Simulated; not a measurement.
**V_Br (site 1) in SrBr2 (Pnma): charge-transition levels and formation energies**

Wanted: the transition levels of a vacancy in SrBr2 (Pnma), from a cell of 72 host atoms with 1 Br taken out.

Method: place-levels on PBEsol runs: charge-transition levels and formation energies with image-charge correction and potential alignment at the atomic sites; PAW set soft_1.

## (1) The starting structure

The cell holds 71 atoms: 24 Sr and 47 Br. Its edges and angles: a = 11.228 Å, b = 14.057 Å, c = 15.403 Å, α = 90.0°, β = 90.0°, γ = 90.0°. It derives from SrBr2 (space group Pnma). Nearest the centre at fractional (0.625, 0.417, 0.440): Sr4 at 3.04 Å, Sr28 at 3.04 Å, Sr36 at 3.05 Å, Br11 at 3.79 Å, Br34 at 3.79 Å, Br30 at 3.84 Å, Br41 at 3.87 Å, Br5 at 4.06 Å.

As a file:

```xyz
71
Lattice="11.2284 0.0000 0.0000 0.0000 14.0567 0.0000 0.0000 0.0000 15.4034" Properties=species:S:1:pos:R:3 pbc="T T T"
Sr    9.3400    1.1714    1.0496
Sr    1.8883    3.5142    6.6521
Sr    3.7258    1.1714    2.8012
Sr    7.5025    3.5142    4.9005
Br    4.3842    3.5142    4.7567
Br    6.8442    1.1714    2.9450
Br    1.4026    1.1714    4.7745
Br    1.2300    1.1714    0.9059
Br    7.0168    1.1714    6.7780
Br    9.8258    3.5142    2.9272
Br    9.9984    3.5142    6.7958
Br    4.2116    3.5142    0.9236
Sr    9.3400    1.1714    8.7513
Sr    1.8883    3.5142   14.3538
Sr    3.7258    1.1714   10.5029
Sr    7.5025    3.5142   12.6022
Br    4.3842    3.5142   12.4584
Br    6.8442    1.1714   10.6466
Br    1.4026    1.1714   12.4762
Br    1.2300    1.1714    8.6076
Br    7.0168    1.1714   14.4797
Br    9.8258    3.5142   10.6289
Br    9.9984    3.5142   14.4975
Br    4.2116    3.5142    8.6253
Sr    9.3400    5.8570    1.0496
Sr    1.8883    8.1997    6.6521
Sr    3.7258    5.8570    2.8012
Sr    7.5025    8.1997    4.9005
Br    4.3842    8.1997    4.7567
Br    6.8442    5.8570    2.9450
Br    1.4026    5.8570    4.7745
Br    1.2300    5.8570    0.9059
Br    9.8258    8.1997    2.9272
Br    9.9984    8.1997    6.7958
Br    4.2116    8.1997    0.9236
Sr    9.3400    5.8570    8.7513
Sr    1.8883    8.1997   14.3538
Sr    3.7258    5.8570   10.5029
Sr    7.5025    8.1997   12.6022
Br    4.3842    8.1997   12.4584
Br    6.8442    5.8570   10.6466
Br    1.4026    5.8570   12.4762
Br    1.2300    5.8570    8.6076
Br    7.0168    5.8570   14.4797
Br    9.8258    8.1997   10.6289
Br    9.9984    8.1997   14.4975
Br    4.2116    8.1997    8.6253
Sr    9.3400   10.5425    1.0496
Sr    1.8883   12.8853    6.6521
Sr    3.7258   10.5425    2.8012
Sr    7.5025   12.8853    4.9005
Br    4.3842   12.8853    4.7567
Br    6.8442   10.5425    2.9450
Br    1.4026   10.5425    4.7745
Br    1.2300   10.5425    0.9059
Br    7.0168   10.5425    6.7780
Br    9.8258   12.8853    2.9272
Br    9.9984   12.8853    6.7958
Br    4.2116   12.8853    0.9236
Sr    9.3400   10.5425    8.7513
Sr    1.8883   12.8853   14.3538
Sr    3.7258   10.5425   10.5029
Sr    7.5025   12.8853   12.6022
Br    4.3842   12.8853   12.4584
Br    6.8442   10.5425   10.6466
Br    1.4026   10.5425   12.4762
Br    1.2300   10.5425    8.6076
Br    7.0168   10.5425   14.4797
Br    9.8258   12.8853   10.6289
Br    9.9984   12.8853   14.4975
Br    4.2116   12.8853    8.6253
```

The host's dielectric constants go in as inputs: (3.26, 3.26, 3.29) for the electrons alone, (6.43, 6.55, 6.35) with the ions, from a response run on this crystal (DFPT, PBEsol) at that run's own cell.

The cell's shortest repeat is 11.2 Å.

## (2) The runs of each charge state

Levels follow from differences of total energies between charge states, each relaxed by itself.

Random displacements of about 0.05 Å break the site symmetry at the start, so that the relaxation can reach a distorted minimum if there is one. Forces are taken at one point at (¼, ¼, ¼). The cell holds 1 electron more than the neutral one, with a uniform background that keeps it neutral on the whole.

The sampling was tested on the host first: at the k-points planned (1x1x1 shifted 0.25 0.25 0.25) its energy lies 0.000 eV an atom from the dense-mesh value, under the bound of 0.02 eV set for this test; that bounds the host's error, not the defect's.

One of the inputs; charge, spin and start change from state to state.

Contents of qm1.relax/input.yaml:

```yaml
crystal:
  lattice:
    - [11.2283681, 0.0, 0.0]
    - [0.0, 4.68556281, 0.0]
    - [0.0, 0.0, 7.70168959]
  atoms:
    - { symbol: Sr, position: [0.83182333, 0.25, 0.13628497] }
    - { symbol: Sr, position: [0.16817667, 0.75, 0.86371503] }
    - { symbol: Sr, position: [0.33182333, 0.25, 0.36371503] }
    - { symbol: Sr, position: [0.66817667, 0.75, 0.63628497] }
    - { symbol: Br, position: [0.39045606, 0.75, 0.61762279] }
    - { symbol: Br, position: [0.60954394, 0.25, 0.38237721] }
    - { symbol: Br, position: [0.12491414, 0.25, 0.6199282] }
    - { symbol: Br, position: [0.10954394, 0.25, 0.11762279] }
    - { symbol: Br, position: [0.62491414, 0.25, 0.8800718] }
    - { symbol: Br, position: [0.87508586, 0.75, 0.3800718] }
    - { symbol: Br, position: [0.89045606, 0.75, 0.88237721] }
    - { symbol: Br, position: [0.37508586, 0.75, 0.1199282] }
  supercell: [1, 3, 2]
  defects: [{ vacancy: 32 }]
total_charge: -1
basis:
  ecutwfc: 420
  xc_grid: 2
hamiltonian:
  xc: pbesol
  pseudopotentials: { kind: paw, paw: { folder: soft_1 }, xc_functional: pbe }
kpoints:
  mp_grid: { grid: [1, 1, 1], shift: [0.25, 0.25, 0.25] }
scf:
  occupations: { method: fixed }
  max_iter: 80
output:
  forces: true
  charged_corrections: { epsilon: [3.26, 3.26, 3.29], static_epsilon: [6.43, 6.55, 6.35] }
relax:
  f_tol: 0.02
  max_steps: 80
  random_displacement: { amplitude: 0.05, seed: 7255 }
checkpoint:
  write: "../qm1.relax.run"
  compress: false
  write_wavefunctions: true
  write_every: 100000
```

On the command line:

```sh
$ dft run input.yaml --threads 4 --pin off --max-ram 15073MiB --backend cpu --events-out ev --progress --plain --runs-dir out
```

The relaxed structure is kept and the sampling changed to a 2×2×2 shifted mesh.

The run of this state that the levels use, under PBEsol:

Contents of qm1.point/input.yaml:

```yaml
crystal:
  checkpoint: "../qm1.relax.run"
  host: checkpoint
total_charge: -1
basis:
  ecutwfc: 420
  xc_grid: 2
hamiltonian:
  xc: pbesol
  pseudopotentials: { kind: paw, paw: { folder: soft_1 }, xc_functional: pbe }
kpoints:
  mp_grid: { grid: [2, 2, 2], shift: [0.5, 0.5, 0.5] }
scf:
  occupations: { method: fermi_dirac, width: 0.01 }
  max_iter: 80
output:
  forces: true
  eigenvalues: true
  charged_corrections:
    epsilon: [3.26, 3.26, 3.29]
    static_epsilon: [6.43, 6.55, 6.35]
    defect_position: [0.624914, 0.416667, 0.440036]
  eigenstates: { localisation: true }
  populations: true
  band_densities: [{ bands: [v1, v1] }, { bands: [c1, c1] }]
  write_density: true
  write_potential: true
  volumetric_format: npy
  elf: true
checkpoint:
  read: "../qm1.relax.run"
  write: "../qm1.point.run"
  compress: false
  write_wavefunctions: false
  write_every: 100000
```

Relaxations under PBEsol at one point at (¼, ¼, ¼); times on 4 threads of Arm Neoverse V1, shared host:

```tsv
charge	moment (μB)	occupations	outcome	steps	largest displacement against the far atoms (Å)	time
−1	0	fixed	converged	5	0.33	4.5 min
0	1	fixed	converged	4	0.06	7 min
+1	0	fixed	converged	5	0.51	4.5 min
−1	2	fixed	converged	10	0.30	16 min
```

Single points under PBEsol at a 2×2×2 shifted mesh; times on 4 threads of Arm Neoverse V1, shared host:

```tsv
charge	moment (μB)	occupations	outcome	time
−1	0	fermi-dirac	converged	6 min
0	1	fermi-dirac	converged	11 min
+1	0	fermi-dirac	converged	5.9 min
−1	2	fermi-dirac	converged	17 min
```

Distances (Å) from the ideal centre to the nearest atoms after relaxation with PBEsol:

```tsv
charge	moment (μB)	1.	2.	3.	4.	5.	6.
−1	0	Sr 2.76	Sr 2.78	Sr 2.78	Br 3.83	Br 3.92	Br 3.94
−1	2	Sr 2.79	Sr 2.83	Sr 2.97	Br 3.79	Br 3.83	Br 3.84
0	1	Sr 2.98	Sr 2.98	Sr 3.00	Br 3.78	Br 3.79	Br 3.82
+1	0	Sr 3.29	Sr 3.29	Br 3.44	Br 3.44	Sr 3.53	Br 3.56
```

## (3) Placing the levels, PBEsol

A charged cell interacts with its images and the background, and its potential has another zero than the host's. place-levels removes the first by a point-charge model, screened by the static dielectric constant since the ions have relaxed around the charge, and the second by comparing potentials at atoms far from the defect.

The host is a run of the defect-free crystal in the same cutoffs, grids and k-points, so that basis and sampling errors cancel in part in the differences. The host is run in a cell of 12 atoms on a matching mesh. Its band edges are searched through the zone by a band path, so the gap is smaller than, or equal to, that on the mesh. Chemical potentials are energies per atom of Br (solid Br2 (Cmce)), run with the same functional and cutoff.

Contents of levels.point.yaml:

```yaml
host:
  run: host.point.run
states: [qm1.point.run, q0_M1.point.run, qp1.point.run, qm1_M2.point.run]
geometry_from:
  qm1.point.run: qm1.relax.run
  q0_M1.point.run: q0_M1.relax.run
  qp1.point.run: qp1.relax.run
  qm1_M2.point.run: qm1_M2.relax.run
  host.point.run: host.relax.run
chemical_potentials:
  Br:
    energy: -2736.484622
    dataset: "<sha256 of the dataset>"
epsilon: [3.26, 3.26, 3.29]
static_epsilon: [6.43, 6.55, 6.35]
vertical:
  - { from: qm1.point.run, to: qm1.point_neutral.run }
  - { from: qp1.point.run, to: qp1.point_neutral.run }
  - { from: qm1_M2.point.run, to: qm1_M2.point_neutral.run }
```

On the command line:

```sh
$ dft place-levels levels.point.yaml -- --threads 4 --pin off --max-ram 15073MiB
```

Numbers of over 12 decimals in the logs are rounded to 6 here.

Log:

```text
[... repeated set-up lines and file paths are left out, and long positions are rounded to six places ...]
(+1/0) 3.691 eV above the valence edge, 0.733 eV under the conduction edge
(0/-1) 4.445 eV above the valence edge, in the conduction band
formation energy of charge +1: +0.214 eV with the Fermi level at the valence edge
formation energy of charge 0: +3.905 eV with the Fermi level at the valence edge
formation energy of charge -1: +8.351 eV with the Fermi level at the valence edge
vertical -1 to 0: no energy, since no alignment is typed
  the change from vertical[0].from (qm1.point.run) to vertical[0].to (qm1.point_neutral.run): by its potential at epsilon [3.26, 3.26, 3.29] it stands at 0.681 0.417 0.420, with an rms radius of about 2.9 Å (1.4 1.8 1.7 Å across the planes of the cell's [...]
vertical +1 to 0: no energy, since no alignment is typed
  the change from vertical[1].from (qp1.point.run) to vertical[1].to (qp1.point_neutral.run): by its potential at epsilon [3.26, 3.26, 3.29] it stands at 0.666 0.417 0.420, with an rms radius of about 3.5 Å (1.8 2.1 2.2 Å across the planes of the cell's [...]
vertical -1 to 0: no energy, since no alignment is typed
  the change from vertical[2].from (qm1_M2.point.run) to vertical[2].to (qm1_M2.point_neutral.run): by its potential at epsilon [3.26, 3.26, 3.29] it stands at 0.726 0.542 0.489, with an rms radius of about 3.2 Å (1.2 2.1 2.1 Å across the planes of the cell's [...]
  edges by pbesol, gap 4.424 eV; the host is sampled to repeats of 35.98 Å
  the defect's cells are sampled to repeats of 35.98 Å, like sampling
  charge +1: -212585.2973 eV with its correction of +0.109 eV, at epsilon [6.43, 6.55, 6.35], aligned at sites: -0.1204 eV, mean over 50 atomic sites at or beyond 5.61 Å from the defect at [0.6249, 0.4167, 0.4400], with +0.000000 for the charge's moments and [...]
  charge 0: +0.000 eV for its dipole among its images, +0.000 omitted
  charge -1: -212571.4766 eV with its correction of +0.301 eV, at epsilon [6.43, 6.55, 6.35], aligned at sites: -0.0721 eV, mean over 50 atomic sites at or beyond 5.61 Å from the defect at [0.6249, 0.4167, 0.4400], with +0.001503 for the charge's moments and [...]
  charge -1: states[3] (qm1_M2.point.run) stands 0.457 eV higher, with a moment of 2.00 μB against 0.00
  of states[2] (qp1.point.run): its displacements don't fall off away from the defect: farther atoms stand 0.035 Å off the host's places. [...]
  of states[1] (q0_M1.point.run): stability_check_not_made
  of states[0] (qm1.point.run): its displacements don't fall off away from the defect: farther atoms stand 0.03 Å off the host's places. [...]
  of states[3] (qm1_M2.point.run): its displacements don't fall off away from the defect: farther atoms stand 0.028 Å off the host's places. [...]
  of vertical[0].from (qm1.point.run): its displacements don't fall off away from the defect: farther atoms stand 0.03 Å off the host's places. [...]
  of vertical[0].to (qm1.point_neutral.run): its displacements don't fall off away from the defect: farther atoms stand 0.03 Å off the host's places. [...]
  of vertical[1].from (qp1.point.run): its displacements don't fall off away from the defect: farther atoms stand 0.035 Å off the host's places. [...]
  of vertical[1].to (qp1.point_neutral.run): its displacements don't fall off away from the defect: farther atoms stand 0.035 Å off the host's places. [...]
  of vertical[2].from (qm1_M2.point.run): its displacements don't fall off away from the defect: farther atoms stand 0.028 Å off the host's places. [...]
  of vertical[2].to (qm1_M2.point_neutral.run): its displacements don't fall off away from the defect: farther atoms stand 0.028 Å off the host's places. [...]
```

Run time: 0.53 s. Hardware: 4 threads of Arm Neoverse V1, shared host.

Levels between the charges placed, in eV above the valence top:

```tsv
	gap (eV)	(+1/0)	(0/−1)
PBEsol	4.42	3.69	4.45
```

Corrections by state:

```tsv
charge	moment (μB)	image terms and alignment (eV)	band filling (eV)	ε used	over the lowest of its charge, as the program ranks them, band filling apart (eV)
+1	0.0	0.109	-	principal values (6.35, 6.43, 6.55)	0.000
0	1.0	0.000	-	-	0.000
−1	0.0	0.301	-	principal values (6.35, 6.43, 6.55)	0.000
−1	2.0	0.293	-	principal values (6.35, 6.43, 6.55)	0.457
```

The charged structures listed were also run neutral, and place-levels reads from each pair, by the potential or the spins, how wide the charge is by which they differ; that can be the carrier of either run.

```tsv
charge	rms radius (Å)	spread where it is widest against the cell (Å)	wide from (Å)	reading
+1	3.5	1.75	1.94	narrow
−1	2.9	1.84	2.43	narrow
```

The neutral runs of these pairs need not share the spin of the lowest neutral state, and very wide values only mean spread over the cell.

From the program's caveats on the states, each cut to its opening words:

- charge +1: its displacements don't fall off away from the defect: farther atoms stand 0.035 Å off the host's places
- charge 0 (1 μB): flagged: stability check not made
- charge −1: its displacements don't fall off away from the defect: farther atoms stand 0.03 Å off the host's places
- charge −1 (2 μB): its displacements don't fall off away from the defect: farther atoms stand 0.028 Å off the host's places
- charge −1 (2 μB): its moments are held at its close (magnetization.spin_locking), by a field of 0.037 eV a Bohr magneton, and its energy and levels are of the state that this [...]

The host's formation energy from the elements is -2.143 eV per atom; it sets how far the chemical potentials can move.

Limit set by the element alone; other compounds of these elements are not counted. Chemical potentials from the elements' reference states: Br 0.00 eV, Sr -6.43 eV. Formation energies (Br-rich), with the Fermi level at the valence top and at the conduction bottom (gap 4.42 eV):

```tsv
charge	at valence top (eV)	at conduction bottom (eV)	correction included (eV)
+1	0.21	4.64	0.11
0	3.91	3.91	0.00
−1	8.35	3.93	0.30
```

(Fermi level (eV), lowest formation energy (eV)): (0.00, 0.21), (0.40, 0.62), (0.80, 1.02), (1.21, 1.42), (1.61, 1.82), (2.01, 2.22), (2.41, 2.63), (2.82, 3.03), (3.22, 3.43), (3.62, 3.83), (4.02, 3.91), (4.42, 3.91)

Limit set by the element alone; other compounds of these elements are not counted. Chemical potentials from the elements' reference states: Sr 0.00 eV, Br -3.21 eV. Formation energy by charge state (Sr-rich; gap 4.42 eV):

```tsv
charge	at valence top (eV)	at conduction bottom (eV)	correction included (eV)
+1	-3.00	1.42	0.11
0	0.69	0.69	0.00
−1	5.14	0.71	0.30
```

(Fermi level (eV), lowest formation energy (eV)): (0.00, -3.00), (0.40, -2.60), (0.80, -2.20), (1.21, -1.79), (1.61, -1.39), (2.01, -0.99), (2.41, -0.58), (2.82, -0.18), (3.22, 0.22), (3.62, 0.62), (4.02, 0.69), (4.42, 0.69)

## (4) Effect of the sampling

The relaxations' own energies give the levels at their sampling, for comparison.

Contents of levels.relax_mesh.yaml:

```yaml
host:
  run: host.relax.run
states: [qm1.relax.run, q0_M1.relax.run, qp1.relax.run, qm1_M2.relax.run]
chemical_potentials:
  Br:
    energy: -2736.484622
    dataset: "<sha256 of the dataset>"
```

On the command line:

```sh
$ dft place-levels levels.relax_mesh.yaml -- --threads 4 --pin off --max-ram 15073MiB
```

Log:

```text
(+1/0) 3.691 eV above the valence edge, 0.733 eV under the conduction edge
(0/-1) 4.445 eV above the valence edge, in the conduction band
formation energy of charge +1: +0.214 eV with the Fermi level at the valence edge
formation energy of charge 0: +3.905 eV with the Fermi level at the valence edge
formation energy of charge -1: +8.351 eV with the Fermi level at the valence edge
  edges by pbesol, gap 4.424 eV; the host is sampled to repeats of 17.99 Å
[... the lines on each state left out ...]
```

Run time: 0.17 s. Hardware: 4 threads.

Levels between neighbouring charges, in eV above the valence top:

```tsv
	gap (eV)	(+1/0)	(0/−1)
one point at (¼, ¼, ¼)	4.42	3.69	4.45
a 2×2×2 shifted mesh	4.42	3.69	4.45
```

Going from one point at (¼, ¼, ¼) to a 2×2×2 shifted mesh moves the levels that carry no band-filling term by up to 0.00 eV and formation energies against the elements by up to 0.00 eV.

## (5) Summary of results

- gap of the host: 4.42 eV (PBEsol)
- level (plus 1/0): 3.69 eV above the valence top
- level (0/minus 1): 4.45 eV above the valence top, past the conduction bottom
- lowest of the charges placed, just above the valence top (0.02 eV): +1
- lowest of the charges placed, just below the conduction bottom (0.02 eV): 0
- lowest formation energy at mid-gap of the charges run, Br-rich: 2.43 eV
- lowest formation energy at mid-gap of the charges run, Sr-rich: -0.79 eV

What this shows: Of the charges placed (−1, 0 and +1), the lowest changes at 3.69 eV (+1/0) above the valence top, in a gap of 4.42 eV. (0/−1) lies 0.02 eV from a band edge, less than the doubt on such levels. Charges above +1 were not placed, so these runs say nothing of levels that involve them. States placed: +1 at 0 μB; 0 at 1 μB; −1 at 0 μB and 2 μB. Other spin states or structures, where not listed, weren't placed. Going from one point at (¼, ¼, ¼) to a 2×2×2 shifted mesh moves the levels that carry no band-filling term by up to 0.00 eV and formation energies against the elements by up to 0.00 eV. Keep in mind: PBEsol makes the gap too small and tends to spread out bound carriers.

[Logs are printed without paths, hosts, clocks, repeated set-up lines and the standing remarks that a program may print on its own settings, such as how far it seeks lower states.]

[Hosts, paths, dates, database ids (printed as entryN), source tags and the programs' standing remarks are cut or masked in the printed files.]

[Where a table of states has a column of steps, it counts the stored structures, which are thinned; the runs took as many ionic steps or more.]

[A defect's name tells the site on which it was built; relaxed atoms can leave that site.]

[For some hosts the program warned that the k-mesh of the response run may be too coarse for force constants and the static dielectric constant; such warnings are not shown here.]
